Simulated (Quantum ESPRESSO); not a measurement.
# Young's modulus of tetragonal MoSi₂ along c from biaxial and uniaxial strain

The stress in a MoSi₂ film grown along c can be found from the shift of its c lattice constant, provided that two elastic ratios are known: stress to in-plane strain, and normal to in-plane strain. Both follow from three combinations of elastic constants, which also fix Young's modulus along c and the shrinkage under pressure. Here they are taken from two computed strain series on the tetragonal phase (I4/mmm). An elastic reciprocal relation links the series and tests them.

## Three constants

For small strains without shear, the elastic energy per volume of a tetragonal crystal is

u = ½C₁₁(ε₁² + ε₂²) + C₁₂ε₁ε₂ + C₁₃(ε₁ + ε₂)ε₃ + ½C₃₃ε₃²

Stopping at second order is the linear approximation. The stresses are the derivatives σᵢ = ∂u/∂εᵢ. With equal in-plane strains, ε₁ = ε₂ = ε_a, and ε₃ = ε_c, they become

σ_a = (C₁₁ + C₁₂)ε_a + C₁₃ε_c

σ_c = 2C₁₃ε_a + C₃₃ε_c

Only C₁₁ + C₁₂, C₁₃ and C₃₃ appear, so C₁₁ and C₁₂ cannot be separated by these strains. The same holds for a three- or sixfold axis, since any further coupling to shear contains ε₁ − ε₂ and vanishes.

**Film with a free surface.** Setting σ_c = 0 gives ε_c = −Dε_a, and the first equation then gives σ_a = Mε_a, with

D = 2C₁₃/C₃₃

M = C₁₁ + C₁₂ − C₁₃D = C₁₁ + C₁₂ − 2C₁₃²/C₃₃

**Rod along c with free sides.** Setting σ_a = 0 gives ε_a = −ν_c ε_c and σ_c = E_c ε_c, with

ν_c = C₁₃/(C₁₁ + C₁₂)

E_c = C₃₃ − 2C₁₃ν_c = C₃₃ − 2C₁₃²/(C₁₁ + C₁₂)

Four slopes depend on three constants, so one relation must remain. Multiplying out,

E_c D = 2C₁₃[1 − 2C₁₃²/(C₃₃(C₁₁ + C₁₂))] = 2ν_c M

If the C₁₃ of the σ_a equation and the C₃₁ of the σ_c equation are kept apart, the same algebra gives

E_c D/(2ν_c M) = C₃₁/C₁₃

The ratio is one because both constants are the same mixed second derivative of u.

## Slopes from the two series

The film is given a chosen in-plane strain:

| quantity | symbol | value | unit | origin |
| --- | --- | --- | --- | --- |
| in-plane strain of a film, tension positive | ε_∥ | 0.8 | % | chosen condition |

In the first series the in-plane strain is imposed and the c axis relaxes.

Series under biaxial strain in the (001) plane: imposed strain ε, free strain ε′ (along the normal) and mean in-plane stress σ (tension positive), both from their values at ε = 0 (computed: Quantum ESPRESSO 7.5, plane waves, GBRV 1.5 ultrasoft potentials, PBEsol, atoms relaxed at each strain):

| ε (%) | ε′ (%) | σ (GPa) | ε² | ε·ε′ | ε·σ |
| --- | --- | --- | --- | --- | --- |
| −1.0 | 0.392 | −5.226 | 1.00 | −0.392 | 5.226 |
| 1.0 | −0.348 | 4.808 | 1.00 | −0.348 | 4.808 |
| sum |  |  | 2.00 | −0.740 | 10.034 |

A line through the origin, ε′ = −Dε, fits best when Σ(ε′ + Dε)² is smallest, which gives D = −Σεε′/Σε². The stress slope follows in the same way. Strains are in percent, hence the factor 100 in M.

D = −(−0.740)/2.00 = 0.3700

M = 100 × 10.034/2.00 = 501.7 GPa

Terms even in strain cancel between the two signs of ε.

In the second series the strain along c is imposed and the sides relax.

Series under uniaxial stress along [001]: imposed strain ε, free strain ε′ (across the axis) and axial stress σ (tension positive), both from their values at ε = 0 (computed: Quantum ESPRESSO 7.5, plane waves, GBRV 1.5 ultrasoft potentials, PBEsol, atoms relaxed at each strain):

| ε (%) | ε′ (%) | σ (GPa) | ε² | ε·ε′ | ε·σ |
| --- | --- | --- | --- | --- | --- |
| −1.0 | 0.183 | −5.109 | 1.00 | −0.183 | 5.109 |
| 1.0 | −0.174 | 4.661 | 1.00 | −0.174 | 4.661 |
| sum |  |  | 2.00 | −0.357 | 9.770 |

ν_c = −(−0.357)/2.00 = 0.1785

## Constants and Young's modulus

Since C₁₃ = ν_c(C₁₁ + C₁₂), the expression for M becomes M = (C₁₁ + C₁₂)(1 − Dν_c). Hence

C₁₁ + C₁₂ = 501.7/(1 − 0.3700 × 0.1785) = 537.2 GPa

C₁₃ = 0.1785 × 537.2 = 95.89 GPa

C₃₃ = 2C₁₃/D = 2 × 95.89/0.3700 = 518.3 GPa

E_c = 518.3 − 2 × 0.1785 × 95.89 = 484.1 GPa

## The reciprocal relation

This E_c uses no axial stress. The second table does list that stress, however, so the estimate is independent of the direct slope but not blind to it. The direct slope is

100 × 9.770/2.00 = 488.5 GPa

The ratio 488.5/484.1 = 1.009 is the C₃₁/C₁₃ of the two series. They obey the relation to about 1 %.

A gap of this size needs very little. Because E_c = 2ν_c M/D, a 1 % error in either small free strain moves E_c by 1 %. A stress of only 0.01 GPa left on the supposedly free sides, opposite in sign at the two ends of the series, would change ν_c by about that much. Whether the series carry such a stress is taken up after the comparison.

## Under pressure

With σ_a = σ_c = −P, the two stress equations are solved by

ε_a = −P(C₃₃ − C₁₃)/Δ

ε_c = −P(C₁₁ + C₁₂ − 2C₁₃)/Δ

Δ = C₃₃(C₁₁ + C₁₂) − 2C₁₃²

The linear compressibilities are β_a = −ε_a/P and β_c = −ε_c/P. The factor 1000 converts GPa⁻¹ to TPa⁻¹.

Δ = 518.3 × 537.2 − 2 × 95.89² = 2.600×10⁵ GPa²

β_a = 1000 × (518.3 − 95.89)/(2.600×10⁵) = 1.62 TPa⁻¹

β_c = 1000 × (537.2 − 2 × 95.89)/(2.600×10⁵) = 1.33 TPa⁻¹

The relative volume change is 2ε_a + ε_c, so 1/B = 2β_a + β_c and

B = 1000/(2 × 1.62 + 1.33) = 219 GPa

The crystal shrinks less along c than along a, and c/a rises with pressure.

## The strained film

At 0.8 % in-plane tension,

σ = 501.7 × 0.8/100 = 4.01 GPa

Δc/c = −0.3700 × 0.8 % = −0.296 %

A symmetric diffraction scan sees this second change, measured from the unstrained c. Both values are somewhat too large in size, because the response is not quite linear: at 1 % tension the computed stress is 4.808 GPa and the contraction 0.348 %, where the straight lines give about 5.0 GPa and 0.370 %. At 0.8 % the excess is roughly 3 % for the stress and 5 % for the contraction. Whether a real film would carry such a stress without cracking is a separate question. The numbers do not apply to amorphous or hexagonal MoSi₂ films.

## Committed value

**E_c = 484 GPa, with an error bar of ±15 GPa for the static crystal in PBEsol.**

The bar is about 3 %. It allows for leftover stresses of a few hundredths of a GPa acting on the small free strains. Cubic terms in the strain, which the symmetric fit does not remove, should add less than 1 %.

Against a measurement on a single crystal at room temperature, the bar is **±30 GPa**. PBEsol elastic constants of such compounds are commonly wrong by several percent in either direction, and thermal softening, absent here, should lower the measured value by a percent or two.

## The bar held, but could not have failed

| quantity | model | reference value | unit | model less reference |
| --- | --- | --- | --- | --- |
| Young's modulus along c | 484.1 | 488.5 (a) | GPa | −4.4 (−0.9 %) |

(a) Full calculation: Quantum ESPRESSO 7.5, plane waves, GBRV 1.5 ultrasoft potentials, PBEsol, atoms relaxed at each strain, slope through the origin as in the table.

The estimate is 4.4 GPa low, well inside the ±15 GPa bar. This is no blind success: the reference is the slope already worked out above from the second table, before the bar was set. The bar was also generous. It allowed for leftover stresses of a few hundredths of a GPa, whereas those in the two series stay below about 0.02 GPa.

Such a residue on the free sides shifts the lateral strain by itself divided by C₁₁ + C₁₂, and one on the free surface shifts the normal strain by itself divided by C₃₃. In the full calculation the free sides were left slightly compressed at −1 % and very slightly stretched at +1 %, so they had not moved quite far enough. Half the difference between these two stresses is about 0.01 GPa, which makes ν_c, and with it the estimate, about 1 % too low. A smaller residue on the free surface makes D about 0.3 % too low, which takes back part of this, since E_c = 2ν_c M/D. Together they account for most of the miss, including its direction. The small remainder is within the rounding of the printed strains and the cubic terms.

The k mesh and smearing are unlikely causes. They affect the stresses of this metal, but both series use the same settings, and an error in the common energy changes both routes alike. For the same reason the agreement says nothing about PBEsol: any elastic energy obeys the reciprocal relation. The ±30 GPa bar against a measurement remains untested. Starting structures of one or more of the runs came from the Crystallography Open Database.

## Where the formulas hold

The relations between the constants are exact for small strains of a single crystal or a film with its c axis along the normal. At 1 % strain the stresses already depart from the straight lines by 4 to 5 %, and beyond that third-order elastic constants are needed. A film with tilted or randomly oriented grains requires the full set of six constants and an average over orientations.

The numbers are for a static, undoped crystal with relaxed atoms. Warming softens it gradually, and the relations then hold with the constants of that temperature, until dislocation glide and creep take over in the hot crystal. Light alloying likewise changes the constants but not the relations, as long as the tetragonal structure survives. In films only a few nanometres thick, surface stress and surface elasticity add to the bulk response. In thicker films under strong tension, cracking may end the elastic range first.

Measured cost of this study's runs, whether or not they are used above (Quantum ESPRESSO's pw.x, cell relaxation, PBEsol, Si2Mo, cutoff 680.3 eV), on shared hosts:

| atoms | k-mesh | hardware | runs | wall time |
| --- | --- | --- | --- | --- |
| 3 | 19×19×19 | 8 MPI ranks of Arm Neoverse V1 | 2 | 2.1 min each |
| 6 | 14×14×6 | 8 MPI ranks of Arm Neoverse V1 | 14 | 1.9 to 4.3 min each |
| 3 | 19×19×19 | 4 MPI ranks of Arm Neoverse V2 | 2 | 3.2 min each |
